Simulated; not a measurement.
# KBr (Fm-3m): from the cell to its phonons, part 2 of 2

How does KBr (Fm-3m) vibrate, and is this structure a minimum?

DFT PBE, scalar-relativistic, plane waves, PAW.

So far. Step 3 (Tight relaxation): The forces vanish by symmetry and the pressure is 0.000 GPa, within the tolerances set. The cell now holds 37.69 Å³/atom. The relaxed cell has a = 6.706 Å (conventional setting).

### 4. Linear response at the zone centre

The zone centre is the only wavevector solved here; it holds the modes that light can see, as far as symmetry allows. The response to a homogeneous field gives the Born charges and the dielectric tensor.

input.yaml

```yaml
crystal:
  lattice:
    - [0.0, 3.3527671921, 3.3527671921]
    - [3.3527671921, 0.0, 3.3527671921]
    - [3.3527671921, 3.3527671921, 0.0]
  atoms:
    - { symbol: K, position: [0.0, 0.0, 0.0] }
    - { symbol: Br, position: [0.5, 0.5, 0.5] }
kpoints:
  mp_grid: { grid: [6, 6, 6] }
hamiltonian:
  xc: pbe
scf:
  occupations: { method: fixed }
output:
  eigenvalues: true
phonons:
  method: dfpt
  dielectric: true
  rigid_motions: translations
```

Started as:

```
$ dft run input.yaml --threads 4 --pin off --max-ram 7168MiB --backend cpu --events-out ev --progress --plain --runs-dir out
```

Numbers of over 12 decimals in the logs are rounded to 6 here.

The log of the run:

```text
[...]
Crystal: 2 atoms, lattice volume = 75.377 Å³
Basis set: ecut = 420 eV, 1459 PW (Γ), exchange–correlation on 64×64×64 points (8 copies of the dense FFT grid, shifted against one another)
Bands: 12, of which v1, the nominal top of the filled ones, is band 8 counted from 1 (7 counted from 0)
Symmetry: 48 space group operations
k-points: 30 of 216 (irreducible under 8 space group operations, time reversal used)
[...]
SCF iter   1: F=—  HF=-4324.504106 eV  |F-HF|=—  |Δ(HF+E_count)|=         —  Δρ=2.01e-4  dr2=2.81e-5  ethr=1.77e-3  ⟨swp⟩=5.4  Hψ=1987  notcnv=0  defer=52
[...]
SCF iter   8: F=-4324.504029 eV  HF=-4324.504029 eV  |F-HF|=1.00e-11  |Δ(HF+E_count)|=  3.18e-11  Δρ=1.21e-7  dr2=1.46e-11  ethr=1.00e-12  ⟨swp⟩=8.8  Hψ=2416  notcnv=0
SCF 1 converged in 8 iterations: F = -4324.504029 eV  dr2 = 1.46e-11
[...]
NSCF: frozen V_eff on 2 k-points
DFPT response loops at Γ: preconditioner auto → none (the input reference at scf.mixing.eps_inf says where Resta's filter doesn't serve); β = 0.50; Broyden in place of MSR1
SCF converged after 8 iterations
Free energy (F): -4324.504029 eV
[...]
Internal energy: -4324.504029 eV  (E = F + TS)
E sigma→0 (E₀):  -4324.504029 eV
Fermi energy:    0.756786 eV
[...]
--- Band table (eV; the first three rows and the last of 30) ---
  k-point 0: bands = [... 4 lower, -10.5972, 0.7568, 0.7568, 0.7568, 5.0677, 8.3462, 8.3462, 8.3462]
  k-point 1: bands = [... 4 lower, -10.5336, 0.4209, 0.6783, 0.6783, 5.6944, 8.1965, 8.6538, 8.6538]
  k-point 2: bands = [... 4 lower, -10.4209, -0.1082, 0.5302, 0.5302, 6.8099, 8.3637, 9.4733, 9.4733]
  k-point 29: bands = [... 4 lower, -10.5362, 0.0947, 0.3207, 0.3381, 7.3506, 8.4865, 8.9231, 9.8017]
--- Phonons (Γ-DFPT): 2 representative perturbations + reference, on 30 of 216 k-points (Σ response iterations 6) ---
  k mesh reduced under 8 symmetry operations, with k and −k counted as one. Each operation leaves every solved perturbation unchanged. A smaller set is not considered because the run solves the response to a homogeneous field
  ASR residual: 2.157e-4 → 0.000e0 eV/Å²; symmetrization residual: 1.821e-6 eV/Å²
  ASR residual per site (eV/Å²): 2.11e-5 2.16e-4
  Γ frequencies (cm⁻¹): 0.00 0.00 0.00 100.25 100.25 100.25
  ε∞ (high-frequency dielectric tensor):
        2.497601    -0.000000     0.000000
        0.000000     2.497601    -0.000000
       -0.000000     0.000000     2.497601
  ε⁰ (static dielectric tensor: ions relaxed, cell fixed):
        5.688230    -0.000000    -0.000000
       -0.000000     5.688230    -0.000000
       -0.000000     0.000000     5.688230
  ε⁰ − ε∞ (ionic part):
        3.190629    -0.000000    -0.000000
       -0.000000     3.190629     0.000000
       -0.000000     0.000000     3.190629
  softest optical mode at Γ: 100.25 cm⁻¹; the repairs (sum rule, projections) moved no ω² at Γ by more than (0.90 cm⁻¹)²
  Born effective charges Z* (e; rows j = field, columns β = displacement):
    site 0:
         1.13557   -0.00000    0.00000
        -0.00000    1.13557   -0.00000
        -0.00000   -0.00000    1.13557
    site 1:
        -1.13557    0.00000    0.00000
         0.00000   -1.13557    0.00000
         0.00000    0.00000   -1.13557
  Z* charge neutrality: 4.931e-6 e pre-enforcement
  k-mesh period / interband length: 28.4 Å / 1.37 Å = 20.73 at k = (0.0000, 0.0000, 0.0000), direct gap 4.311 eV — 14 or more, which is no proof of convergence
  optical modes at Γ without the LO–TO term, one row a degenerate level:
      ω (cm⁻¹)  modes    IR ((D/Å)²/amu)
        100.25      3             3.3997
  optical modes at Γ + LO–TO along q̂ = [1.0000, 0.0000, 0.0000]:
      ω (cm⁻¹)  modes    IR ((D/Å)²/amu)
        100.25      2             2.2665
        151.29      1             1.1332
  optical modes at Γ + LO–TO along q̂ = [0.0000, 1.0000, 0.0000]:
      ω (cm⁻¹)  modes    IR ((D/Å)²/amu)
        100.25      2             2.2665
        151.29      1             1.1332
  optical modes at Γ + LO–TO along q̂ = [0.0000, 0.0000, 1.0000]:
      ω (cm⁻¹)  modes    IR ((D/Å)²/amu)
        100.25      2             2.2665
        151.29      1             1.1332
```

Run time: 3.1 s. Hardware: 4 threads of Arm Neoverse V2, shared host; peak memory 0.43 GiB; 11 s of CPU time.

Reading the cycles: dr2 is the Hartree energy of the density residual (eV), the measure of convergence; HF is the Harris–Foulkes estimate of the energy, which meets the free energy F at convergence.

Numbers from this step:

* sum-rule residual before enforcement: 2.16e-4 eV/Å²
* miss of the charge sum rule: 4.93e-6 e
* point group: m-3m
* highest optical mode at the zone centre (no LO-TO term): 100.2 cm⁻¹
* lowest optical zone-centre mode: 100.2 cm⁻¹
* mean high-frequency dielectric constant: 2.498
* largest Born charge (third of the trace): 1.136 e
* mean static dielectric constant: 5.688
* top of the zone-centre spectrum with the field: 151.3 cm⁻¹

Without the LO-TO term. Patterns of degenerate modes are one choice out of their space. The modes at Γ (shares of kinetic energy by element, %):

```
mode  frequency (cm⁻¹)  symmetry  K %  Br %
   1               0.0  acoustic   33    67
   2               0.0  acoustic   33    67
   3               0.0  acoustic   33    67
   4             100.2       T1u   67    33
   5             100.2       T1u   67    33
   6             100.2       T1u   67    33
```

Displacements in mode 5 (100.2 cm⁻¹), the largest set to 1:
```
K1   0.00  1.00  0.00
Br2  0.00 -0.49  0.00
```

Optical modes at the zone centre, without and with the macroscopic field of the longitudinal modes; each column is sorted by frequency, so a row need not hold one and the same mode. Modes with and without the field, by row:

| rank among optical modes | no field (cm⁻¹) | q along (1, 0, 0) (cm⁻¹) |
| --- | --- | --- |
| 1 | 100.2 | 100.2 |
| 2 | 100.2 | 100.2 |
| 3 | 100.2 | 151.3 |

Born charge (rows field, columns displacement) (e), principal values of the symmetric part by kind of site:

| atom | atoms with these values | low | middle | high | mean |
| --- | --- | --- | --- | --- | --- |
| K1 | 1 | 1.14 | 1.14 | 1.14 | 1.14 |
| Br2 | 1 | -1.14 | -1.14 | -1.14 | -1.14 |

In full for K1:

```
1.14 0.00 0.00
0.00 1.14 0.00
0.00 0.00 1.14
```

High-frequency dielectric tensor:

```
2.50 0.00 0.00
0.00 2.50 0.00
0.00 0.00 2.50
```

Static dielectric tensor (ions relaxed, fixed cell):

```
5.69 0.00 0.00
0.00 5.69 0.00
0.00 0.00 5.69
```

Transverse modes. Lines of the infrared spectrum (strongest = 100):

```
position (cm⁻¹)  label  relative intensity
            100    T1u                 100
```

Before it was imposed, the acoustic sum rule was missed by 2.2e-4 eV/Å² and the charge sum rule by 4.9e-6 e. Small misses are needed for a sound result but don't prove that mesh and cutoff are converged. The lowest optical mode is real, 100 cm⁻¹.

### 5. Summary of results

```yaml
space_group_after_relaxation_within_0p01_a: Fm-3m
volume_per_atom: 37.7 Å³
gap_on_the_k_mesh: 4.31 eV
highest_optical_mode_at_the_zone_centre_no_lo_to_term: 100 cm⁻¹
top_of_the_zone_centre_spectrum_with_the_field: 151 cm⁻¹
lowest_optical_zone_centre_mode: 100 cm⁻¹
mean_high_frequency_dielectric_constant: 2.50
mean_static_dielectric_constant: 5.69
largest_born_charge_third_of_the_trace: 1.14 e
imaginary_modes_at_gamma_the_only_wavevector_solved: none
```

The structure is stable against zone-centre distortions, since no mode there is imaginary; other wavevectors were not solved, so zone-boundary instabilities are untested. Without the field, the optical modes at Γ form one degenerate level at 100 cm⁻¹. No dispersion was computed. The highest mode in this list at Γ, 100.2 cm⁻¹, has its largest share on K (67 % of the kinetic energy). With the macroscopic field of the longitudinal modes the top of the zone-centre spectrum lies at 151 cm⁻¹, against 100 cm⁻¹ without it. Lattice motion raises the mean dielectric constant from 2.498 to 5.688. The strongest infrared line is at 100 cm⁻¹. These are harmonic frequencies at zero temperature: anharmonic shifts, linewidths and thermal expansion are left out.

[Logs are printed without paths, hosts, clocks, repeated set-up lines and the standing remarks that a program may print on its own settings, such as how far it seeks lower states.]

[Hosts, paths, dates, database ids (printed as entryN), source tags and the programs' standing remarks are cut or masked in the printed files.]
